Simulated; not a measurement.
# Mg2Si (Fm-3m): phonons and vibrational spectra, part 2 of 2

Task: relax Mg2Si (Fm-3m), then find its harmonic phonons.

DFT PBEsol, scalar-relativistic, plane waves, PAW.

So far: The structure; Bringing the structure to rest; Relaxing to small forces for the phonons. The relaxed cell has a = 6.326 Å (conventional setting).

## 3. Relaxing to small forces for the phonons (continued)

Electrostatic potential energy in the ac plane of a cell with a along [110], b along [-110] and c along [001] of the cube at fractional y = 0.000, with atoms of Mg and Si within 0.2 Å of it. With pseudopotentials it is smooth inside the atoms' cores, unlike the true potential.

Ten even steps from '_' (-66 eV) to '@' (9 eV), each cell a mean:
```
..--##@@@@@@@@@@@@@@##--..::++%%@@@@@@@@@@@@%%++::
++**%%@@@@%%%%%%@@@@%%**++++##@@@@%%%%%%@@@@@@##++
%%@@@@@@%%**==**%%@@@@@@%%%%@@@@%%##==++##%%@@@@%%
@@@@@@@@**..__::##@@@@@@@@@@@@@@%%==____==%%@@@@@@
@@@@@@%%**..__..##@@@@@@@@@@@@@@%%==____==%%@@@@@@
@@@@@@@@%%++==++%%@@@@@@@@@@@@@@%%##====##%%@@@@@@
@@@@@@@@@@%%%%%%@@@@@@@@@@@@@@@@@@%%%%%%%%@@@@@@@@
@@@@@@@@@@@@@@@@@@@@@@@@@@@@@@@@@@@@@@@@@@@@@@@@@@
@@@@@@@@@@@@@@@@@@@@@@@@@@@@@@@@@@@@@@@@@@@@@@@@@@
@@@@@@@@@@@@@@@@@@@@@@@@@@@@@@@@@@@@@@@@@@@@@@@@@@
@@@@@@@@%%######%%@@@@@@@@@@@@@@@@%%####%%@@@@@@@@
@@@@@@@@##--..--##@@@@@@@@@@@@@@%%++::::**%%@@@@@@
@@@@@@%%**..__..**%%@@@@@@@@@@@@%%--____==%%@@@@@@
@@@@@@@@##--..--##@@@@@@@@@@@@@@%%++....++%%@@@@@@
##%%@@@@%%##**##%%@@@@%%####%%@@@@%%####%%@@@@%%##
--++%%@@@@@@@@@@@@@@%%++----**%%@@@@@@@@@@@@%%**--
__--##@@@@@@@@@@@@@@##::__..++%%@@@@@@@@@@@@%%==..
```
Columns run along a (8.9 Å; values clipped at the 3rd and 97th percentile), rows up along c (6.3 Å), edges of the conventional cell, whose origin can differ from the input's. Atoms in or near the plane, at fractional coordinates: Mg at (0.25, 0.25), Mg at (0.75, 0.25), Mg at (0.25, 0.75), Mg at (0.75, 0.75), Si at (0.00, 0.00), Si at (0.50, 0.00).

The forces vanish by symmetry and the pressure is -0.004 GPa, within the tolerances set. The cell now holds 21.10 Å³/atom.

## 4. Zone-centre response

The zone centre is the only wavevector solved here; it holds the modes that light can see, as far as symmetry allows. No field response is asked.

input.yaml reads:

```yaml
crystal:
  lattice:
    - [0.0, 3.1630558917, 3.1630558917]
    - [3.1630558917, 0.0, 3.1630558917]
    - [3.1630558917, 3.1630558917, 0.0]
  atoms:
    - { symbol: Mg, position: [0.25, 0.25, 0.25] }
    - { symbol: Mg, position: [0.75, 0.75, 0.75] }
    - { symbol: Si, position: [0.0, 0.0, 0.0] }
kpoints:
  mp_grid: { grid: [10, 10, 10] }
hamiltonian:
  xc: pbesol
scf:
  occupations: { method: gaussian, width: 0.01 }
output:
  eigenvalues: true
phonons:
  method: dfpt
```

Started as:

```sh
> dft run input.yaml --threads 4 --pin off --max-ram 7168MiB --backend cpu --events-out ev --progress --plain --runs-dir out
```

Numbers of over 12 decimals in the logs are rounded to 6 here.

Output:

```text
zone centre: on kpoints.mp_grid the ground state, and the responses unless they are solved on pairs of k-points, stand on 102 of the mesh's 1000 k-points, reduced under 8 symmetry operations, with k and −k counted as one. Each operation leaves every solved displacement unchanged or reverses it
[...]
Crystal: 3 atoms, lattice volume = 63.292 Å³
Basis set: ecut = 420 eV, 1243 PW (Γ), exchange–correlation on 60×60×60 points (8 copies of the dense FFT grid, shifted against one another)
Bands: 16, of which v1, the nominal top of the filled ones, is band 12 counted from 1 (11 counted from 0)
Symmetry: 48 space group operations
k-points: 102 of 1000 (irreducible under 8 space group operations, time reversal used)
[...]
SCF iter   1: F=—  HF=-4446.083548 eV  |F-HF|=—  |Δ(HF+E_count)|=         —  Δρ=6.02e-3  dr2=5.63e-2  ethr=1.77e-3  ⟨swp⟩=6.1  Hψ=8602  notcnv=0
[...]
SCF iter   7: F=-4446.065594 eV  HF=-4446.065594 eV  |F-HF|=9.09e-13  |Δ(HF+E_count)|=  7.09e-11  Δρ=4.95e-8  dr2=1.26e-12  ethr=1.00e-12  ⟨swp⟩=6.0  Hψ=7471  notcnv=0
SCF 1 converged in 7 iterations: F = -4446.065594 eV  dr2 = 1.26e-12
[...]
DFPT response loops at Γ: preconditioner auto → Resta (q_TF=auto, 2.321 Å⁻¹)  ε∞=22.9 (no band partly filled); β = 1.00, the filter's whole step (`scf.mixing.beta` (0.50) is not read by the response loops at its default; to damp them type it under 1.00, their step now; it binds the ground state too); Broyden in place of MSR1
SCF converged after 7 iterations
Free energy (F): -4446.065594 eV
[...]
Internal energy: -4446.065594 eV  (E = F + TS)
E sigma→0 (E₀):  -4446.065594 eV
Fermi energy:    5.991745 eV
[...]
--- Band table (eV; the first three rows and the last of 102) ---
  k-point 0: bands = [... 8 lower, -3.2352, 5.9344, 5.9344, 5.9344, 7.8086, 8.4959, 8.4959, 8.4959]
  k-point 1: bands = [... 8 lower, -3.1435, 5.0978, 5.8286, 5.8286, 8.0231, 8.6870, 8.6870, 8.9478]
  k-point 2: bands = [... 8 lower, -2.8765, 3.7659, 5.6090, 5.6090, 7.7595, 8.9624, 8.9624, 10.1884]
  k-point 101: bands = [... 8 lower, -1.1630, 2.0071, 2.6564, 3.2785, 8.0959, 8.6276, 10.3540, 10.4677]
--- Phonons (Γ-DFPT): 2 representative perturbations + reference, on 102 of 1000 k-points (Σ response iterations 6) ---
  k mesh reduced under 8 symmetry operations, with k and −k counted as one. Each operation leaves every solved displacement unchanged or reverses it
  ASR residual: 3.073e-5 → 0.000e0 eV/Å²; symmetrization residual: 3.568e-6 eV/Å²
  ASR residual per site (eV/Å²): 3.07e-5 3.07e-5 2.93e-5
  Γ frequencies (cm⁻¹): 0.00 0.00 0.00 260.09 260.09 260.09 280.55 280.55 280.55
  non-analytic LO–TO correction: not included (Born effective charges unavailable; polar crystals: no LO–TO splitting at Γ)
```

Elapsed: 5.1 s, on 4 threads of Arm Neoverse V2, shared host; peak memory 0.57 GiB; 19 s of CPU time.

This step gave:

```yaml
sum_rule_residual_before_enforcement: 3.07e-5 eV/Å²
point_group: m-3m
highest_optical_mode_at_the_zone_centre_no_lo_to_term: 280.6 cm⁻¹
lowest_optical_zone_centre_mode: 260.1 cm⁻¹
```

Without the LO-TO term. Patterns of degenerate modes are one choice out of their space. The modes at Γ (shares of kinetic energy by element, %):

```
mode  frequency (cm⁻¹)  symmetry  Mg %  Si %
   1               0.0  acoustic    63    37
   2               0.0  acoustic    63    37
   3               0.0  acoustic    63    37
   4             260.1       T2g   100     0
   5             260.1       T2g   100     0
   6             260.1       T2g   100     0
   7             280.6       T1u    37    63
   8             280.6       T1u    37    63
   9             280.6       T1u    37    63
```

Displacements in mode 5 (260.1 cm⁻¹), the largest set to 1:
```
Mg1  1.00  0.01 -0.25
Mg2 -1.00 -0.01  0.25
Si3  0.00  0.00  0.00
```

Displacements in mode 9 (280.6 cm⁻¹), the largest set to 1:
```
Mg1 -0.58  0.00  0.11
Mg2 -0.58  0.00  0.11
Si3  1.00  0.01 -0.18
```

Before it was imposed, the acoustic sum rule was missed by 3.1e-5 eV/Å². Small misses are needed for a sound result but don't prove that mesh and cutoff are converged. The lowest optical mode is real, 260 cm⁻¹.

## 5. Results

| Item | Value |
| --- | --- |
| space group after relaxation (within 0.01 Å) | Fm-3m |
| volume per atom | 21.1 Å³ |
| gap on the k-mesh | 0.115 eV |
| highest optical mode at the zone centre (no LO-TO term) | 281 cm⁻¹ |
| lowest optical zone-centre mode | 260 cm⁻¹ |
| imaginary modes at Γ (the only wavevector solved) | none |

In words: The structure is stable against zone-centre distortions, since no mode there is imaginary; other wavevectors were not solved, so zone-boundary instabilities are untested. Without the field, the optical modes at Γ span 260 to 281 cm⁻¹. No dispersion was computed. These are harmonic frequencies at zero temperature: anharmonic shifts, linewidths and thermal expansion are left out.

[Logs are printed without paths, hosts, clocks, repeated set-up lines and the standing remarks that a program may print on its own settings, such as how far it seeks lower states.]

[Hosts, paths, dates, database ids (printed as entryN), source tags and the programs' standing remarks are cut or masked in the printed files.]
